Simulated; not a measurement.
Computed results, one entry a study.

```
Monolayer Mg2Al2Se5: surface electronic structure
1.0
     3.88729    0.00000    0.00000
    -1.94364    3.36649    0.00000
     0.00000    0.00000   27.68490
Se Al Mg
5 2 2
Direct
  0.33333 0.66667 0.72225
  0.66667 0.33333 0.60328
  0.00000 0.00000 0.50000
  0.33333 0.66667 0.39672
  0.66667 0.33333 0.27775
  0.66667 0.33333 0.68531
  0.33333 0.66667 0.31469
  0.33333 0.66667 0.55507
  0.66667 0.33333 0.44493
# method: DFT, LDA, plane-wave PAW, default files, scalar-relativistic
# program: unnamed code
# settings of one run: cutoff 420 eV, 12×12×1 k-mesh, Fermi-Dirac occupations, smearing width 0.02 eV, photon energies (21.2, 60, 1486.7, 5414.7, 5950) eV, gaussian fwhm 0.35 eV, lorentzian fwhm at zero 0.05 eV, lorentzian slope 0.05 eV per eV, sample temperature 300 K, light linear, analyser angle 10 deg from the beam (unpolarised) or the polarisation (linear), emission gaussian fwhm 0.2 eV, emission angle 45 deg from the normal, DOS method Gaussian, spectral half width 0.1 eV, supercell matrix ([1, 0, 0], [0, 1, 0], [0, 0, 1]), paw
# cost: 4 runs, 2 min in all on 2 threads of Arm Neoverse V1, shared host (the runs of this entry)
# notes: The program’s warnings: xc potential rough in thin density. The affinity uses the Kohn–Sham gap, which is too small, so the true affinity is lower and the true ionisation potential usually higher.
# ionisation potential: 5.26 eV
# electron affinity (Kohn–Sham): 3.98 eV
```

[Logs are printed without paths, hosts, clocks, repeated set-up lines and the standing remarks that a program may print on its own settings, such as how far it seeks lower states.]

[Hosts, paths, dates, database ids (printed as entryN), source tags and the programs' standing remarks are cut or masked in the printed files.]

[Maps of the electrostatic potential energy from the program leave out the sawtooth potential of an applied field or a dipole correction, so their vacuum need not be flat; work functions include it.]
